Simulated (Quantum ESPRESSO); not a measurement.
# Collinear magnetic orders of CaMnBi2 with Quantum ESPRESSO

Wanted: the moments of CaMnBi2 and the energy of each order that was tried.

Program: Quantum ESPRESSO 7.5. Level of theory: PBE; plane waves with GBRV 1.5 PBE potentials, no spin-orbit coupling. Results are calculated unless marked as measured.

### Step 1. The structure

The structure is tetragonal, space group P4/nmm (No. 129). The conventional cell has a = 4.500 Å, b = 4.500 Å, c = 11.080 Å, α = 90.00°, β = 90.00°, γ = 90.00°. Ca has 8 Bi at 3.35 to 3.43 Å nearest. Nearest to Mn lie 4 Bi at 2.87 Å and 4 Mn at 3.18 Å. Nearest to Bi lie 4 Bi at 3.18 Å and 4 Ca at 3.35 Å. Nearest to Bi lie 4 Mn at 2.87 Å and 4 Ca at 3.43 Å. Farther neighbours are not listed.

The cell comes from the Crystallography Open Database.

### Step 2. Run 1 (ferro ++)

The signs are those of the starting moments on the seeded atoms, the atoms that are given a moment.

Input file pw.in:

```
&CONTROL
  calculation = 'scf'
  prefix = 'pwscf'
  outdir = './tmp'
  pseudo_dir = './pseudo'
  disk_io = 'nowf'
/
&SYSTEM
  ibrav = 0
  celldm(1) = 8
  nat = 8
  ntyp = 3
  ecutwfc = 40
  ecutrho = 280
  nbnd = 72
  occupations = 'smearing'
  smearing = 'fd'
  degauss = 0.00367493
  nspin = 2
  starting_magnetization(1) = 0
  starting_magnetization(2) = 0.2333
  starting_magnetization(3) = 0
/
&ELECTRONS
  conv_thr = 1.6d-08
  electron_maxstep = 150
  mixing_beta = 0.3
/
ATOMIC_SPECIES
Ca     40.0780 ca_pbe_v1.uspp.F.UPF
Mn     54.9380 mn_pbe_v1.5.uspp.F.UPF
Bi    208.9804 bi_pbe_v1.uspp.F.UPF
CELL_PARAMETERS alat
   1.0629709451020    0.0000000000000    0.0000000000000
   0.0000000000000    1.0629709451020    0.0000000000000
   0.0000000000000    0.0000000000000    2.6172706826067
ATOMIC_POSITIONS crystal
Ca      0.0000000000    0.5000000000    0.7240000000
Ca      0.5000000000    0.0000000000    0.2760000000
Mn      0.0000000000    0.0000000000    0.0000000000
Mn      0.5000000000    0.5000000000    0.0000000000
Bi      0.0000000000    0.0000000000    0.5000000000
Bi      0.5000000000    0.5000000000    0.5000000000
Bi      0.0000000000    0.5000000000    0.1615000000
Bi      0.5000000000    0.0000000000    0.8385000000
K_POINTS automatic
8 8 4 0 0 0
```

Started as:

```console
$ OMP_NUM_THREADS=1 mpirun -n 4 pw.x -nk 4 -in pw.in > pw.out
```

What it wrote:

```text
Program PWSCF v.7.5 starts

     Message from routine setup:
     using ibrav=0 with symmetry is DISCOURAGED, use correct ibrav instead

     K-points division:     npool     =       4
     Subspace diagonalization in iterative solution of the eigenvalue problem:

     G-vector sticks info
     --------------------
     sticks:   dense  smooth     PW     G-vecs:    dense   smooth      PW
     Sum        1609     933    277               119783    51753    8321

     Using Slab Decomposition

     bravais-lattice index     =            0
     lattice parameter (alat)  =       8.0000  a.u.
     unit-cell volume          =    1514.1238 (a.u.)^3
     number of atoms/cell      =            8
     number of atomic types    =            3
     number of electrons       =       110.00
     number of Kohn-Sham states=           72
     kinetic-energy cutoff     =      40.0000  Ry
     charge density cutoff     =     280.0000  Ry
     scf convergence threshold =      1.6E-08
     mixing beta               =       0.3000
     number of iterations used =            8  plain     mixing
     Exchange-correlation= SLA  PW   PBE  PBE
                           (   1   4   3   4   0   0   0)

     celldm(1)=   8.000000  celldm(2)=   0.000000  celldm(3)=   0.000000
     celldm(4)=   0.000000  celldm(5)=   0.000000  celldm(6)=   0.000000

     crystal axes: (cart. coord. in units of alat)
               a(1) = (   1.062971   0.000000   0.000000 )
               a(2) = (   0.000000   1.062971   0.000000 )
               a(3) = (   0.000000   0.000000   2.617271 )

     reciprocal axes: (cart. coord. in units 2 pi/alat)
               b(1) = (  0.940759  0.000000  0.000000 )
               b(2) = (  0.000000  0.940759  0.000000 )
               b(3) = (  0.000000  0.000000  0.382077 )

     PseudoPot. # 1 for Ca read from file:
     ca_pbe_v1.uspp.F.UPF
     Pseudo is Ultrasoft + core correction, Zval = 10.0
     Generated by new atomic code, or converted to UPF format
     Using radial grid of  845 points,  6 beta functions with:
                l(1) =   0
                l(2) =   0
                l(3) =   1
                l(4) =   1
                l(5) =   2
                l(6) =   2
     Q(r) pseudized with  8 coefficients,  rinner =    1.500   1.500   1.500
                                                       1.500   1.500

     PseudoPot. # 2 for Mn read from file:
     mn_pbe_v1.5.uspp.F.UPF
     Pseudo is Ultrasoft + core correction, Zval = 15.0
     Generated by new atomic code, or converted to UPF format
     Using radial grid of  859 points,  6 beta functions with:
                l(1) =   0
                l(2) =   0
                l(3) =   1
                l(4) =   1
                l(5) =   2
                l(6) =   2
     Q(r) pseudized with  8 coefficients,  rinner =    0.950   0.950   0.950
                                                       0.950   0.950

     PseudoPot. # 3 for Bi read from file:
     bi_pbe_v1.uspp.F.UPF
     Pseudo is Ultrasoft + core correction, Zval = 15.0
     Generated by new atomic code, or converted to UPF format
     Using radial grid of  899 points,  6 beta functions with:
                l(1) =   0
                l(2) =   0
                l(3) =   1
                l(4) =   1
                l(5) =   2
                l(6) =   2
     Q(r) pseudized with  6 coefficients,  rinner =    1.000   1.000   1.000
                                                       1.000   1.000

     atomic species   valence    mass     pseudopotential
     Ca               10.00    40.07800     Ca( 1.00)
     Mn               15.00    54.93800     Mn( 1.00)
     Bi               15.00   208.98040     Bi( 1.00)

     Starting magnetic structure
     atomic species   magnetization
     Ca              0.000
     Mn              0.233
     Bi              0.000

     16 Sym. Ops., with inversion, found ( 8 have fractional translation)

   Cartesian axes

     site n.     atom                  positions (alat units)
         1        Ca     tau(   1) = (   0.0000000   0.5314855   1.8949040  )
         2        Ca     tau(   2) = (   0.5314855   0.0000000   0.7223667  )
         3        Mn     tau(   3) = (   0.0000000   0.0000000   0.0000000  )
         4        Mn     tau(   4) = (   0.5314855   0.5314855   0.0000000  )
         5        Bi     tau(   5) = (   0.0000000   0.0000000   1.3086353  )
         6        Bi     tau(   6) = (   0.5314855   0.5314855   1.3086353  )
         7        Bi     tau(   7) = (   0.0000000   0.5314855   0.4226892  )
         8        Bi     tau(   8) = (   0.5314855   0.0000000   2.1945815  )

     number of k points=    45  Fermi-Dirac smearing, width (Ry)=  0.0037
                       cart. coord. in units 2pi/alat
        k(    1) = (   0.0000000   0.0000000   0.0000000), wk =   0.0039062
        k(    2) = (   0.0000000   0.0000000   0.0955194), wk =   0.0078125
        k(    3) = (   0.0000000   0.0000000  -0.1910387), wk =   0.0039062
        k(    4) = (   0.0000000   0.1175949   0.0000000), wk =   0.0156250
        k(    5) = (   0.0000000   0.1175949   0.0955194), wk =   0.0312500
        [... 40 further k-points ...]

     Dense  grid:   119783 G-vectors     FFT dimensions: (  48,  48, 120)

     Smooth grid:    51753 G-vectors     FFT dimensions: (  36,  36,  90)

     Check: negative core charge=   -0.000015
     Generating pointlists ...
     new r_m :   0.3264 (alat units)  2.6114 (a.u.) for type    1
     new r_m :   0.2801 (alat units)  2.2409 (a.u.) for type    2
     new r_m :   0.2801 (alat units)  2.2409 (a.u.) for type    3

     Initial potential from superposition of free atoms

     starting charge     104.9887, renormalised to     110.0000

     negative rho (up, down):  8.985E-02 8.989E-02
     Starting wfcs are   82 randomized atomic wfcs

     Self-consistent Calculation

     iteration #  1     ecut=    40.00 Ry     beta= 0.30
     Davidson diagonalization with overlap
     ethr =  1.00E-02,  avg # of iterations =  5.3

     negative rho (up, down):  9.005E-02 9.010E-02

     total energy              =   -1286.34282503 Ry
     estimated scf accuracy    <      64.05157982 Ry

     total magnetization       =     1.00 Bohr mag/cell
     absolute magnetization    =     1.31 Bohr mag/cell

     iteration #  2     ecut=    40.00 Ry     beta= 0.30
     Davidson diagonalization with overlap
     ethr =  1.00E-02,  avg # of iterations =  6.9

     negative rho (up, down):  8.775E-02 8.781E-02

     total energy              =   -1272.15733258 Ry
     estimated scf accuracy    <     710.89837517 Ry

     total magnetization       =     0.56 Bohr mag/cell
     absolute magnetization    =     0.84 Bohr mag/cell

     iteration #  3     ecut=    40.00 Ry     beta= 0.30
     Davidson diagonalization with overlap
     ethr =  1.00E-02,  avg # of iterations =  6.4

     negative rho (up, down):  8.781E-02 8.784E-02

     total energy              =   -1311.85281500 Ry
     estimated scf accuracy    <      46.22848352 Ry

     total magnetization       =     0.41 Bohr mag/cell
     absolute magnetization    =     0.51 Bohr mag/cell

     [... further iterations left out ...]

     iteration # 17     ecut=    40.00 Ry     beta= 0.30
     Davidson diagonalization with overlap
     ethr =  1.47E-09,  avg # of iterations =  2.8

     negative rho (up, down):  9.073E-02 9.233E-02

     total energy              =   -1313.49044834 Ry
     estimated scf accuracy    <       0.00000024 Ry

     total magnetization       =     8.19 Bohr mag/cell
     absolute magnetization    =     8.74 Bohr mag/cell

     iteration # 18     ecut=    40.00 Ry     beta= 0.30
     Davidson diagonalization with overlap
     ethr =  2.16E-10,  avg # of iterations =  3.2

     negative rho (up, down):  9.073E-02 9.233E-02

     total energy              =   -1313.49044856 Ry
     estimated scf accuracy    <       0.00000005 Ry

     total magnetization       =     8.19 Bohr mag/cell
     absolute magnetization    =     8.74 Bohr mag/cell

     iteration # 19     ecut=    40.00 Ry     beta= 0.30
     Davidson diagonalization with overlap
     ethr =  4.53E-11,  avg # of iterations =  3.2

     negative rho (up, down):  9.073E-02 9.233E-02

     total energy              =   -1313.49044863 Ry
     estimated scf accuracy    <       0.00000002 Ry

     total magnetization       =     8.19 Bohr mag/cell
     absolute magnetization    =     8.74 Bohr mag/cell

     iteration # 20     ecut=    40.00 Ry     beta= 0.30
     Davidson diagonalization with overlap
     ethr =  1.86E-11,  avg # of iterations =  2.9

     negative rho (up, down):  9.073E-02 9.233E-02

     Magnetic moment per site  (integrated on atomic sphere of radius R)
     atom   1 (R=0.326)  charge=  8.6402  magn=  0.0059
     atom   2 (R=0.326)  charge=  8.6402  magn=  0.0059
     atom   3 (R=0.280)  charge= 13.6803  magn=  3.9625
     atom   4 (R=0.280)  charge= 13.6803  magn=  3.9625
     atom   5 (R=0.280)  charge= 12.3798  magn= -0.0155
     atom   6 (R=0.280)  charge= 12.3798  magn= -0.0155
     atom   7 (R=0.280)  charge= 12.4254  magn= -0.0455
     atom   8 (R=0.280)  charge= 12.4254  magn= -0.0455

     End of self-consistent calculation

     [... lines left out ...]
     the Fermi energy is    10.2248 ev

!    total energy              =   -1313.49044868 Ry
     estimated scf accuracy    <          3.0E-09 Ry
     smearing contrib. (-TS)   =      -0.00362828 Ry
     internal energy E=F+TS    =   -1313.48682040 Ry

     The total energy is F=E-TS. E is the sum of the following terms:
     one-electron contribution =    -609.66938257 Ry
     hartree contribution      =     355.75432355 Ry
     xc contribution           =    -335.83885084 Ry
     ewald contribution        =    -723.73291055 Ry

     total magnetization       =     8.19 Bohr mag/cell
     absolute magnetization    =     8.74 Bohr mag/cell

     convergence has been achieved in  20 iterations

=------------------------------------------------------------------------------=
   JOB DONE.
=------------------------------------------------------------------------------=
```

Elapsed: 5.5 min, on 4 MPI ranks of Intel Xeon Platinum 8375C at 2.90GHz (Ice Lake), shared host; peak memory 1.6 GiB.

Spin moment in the atom's sphere by atom:

| atom | spin moment in the atom's sphere (μB) |
| --- | --- |
| Ca1 | 0.01 |
| Ca2 | 0.01 |
| Mn3 | 3.96 |
| Mn4 | 3.96 |
| Bi5 | -0.02 |
| Bi6 | -0.02 |
| Bi7 | -0.05 |
| Bi8 | -0.05 |

Numbers from this step:

| Quantity | Value |
| --- | --- |
| smearing term TS | 0.04937 eV |
| magnetization | 8.187 μB |
| absolute magnetization | 8.74 μB |
| final state | ferromagnetic |

[end of part 1 of 2]

[Logs and program files are shortened in this print: banners, set-up blocks, solver, clock and traceback lines can be left out without a mark of their own.]

[Logs are printed without paths, hosts, clocks, repeated set-up lines and the standing remarks that a program may print on its own settings, such as how far it seeks lower states.]

[Hosts, paths, dates, database ids (printed as entryN), source tags and the programs' standing remarks are cut or masked in the printed files.]

[Where a cell is said to come from a database of computed structures, the database is the Materials Project.]
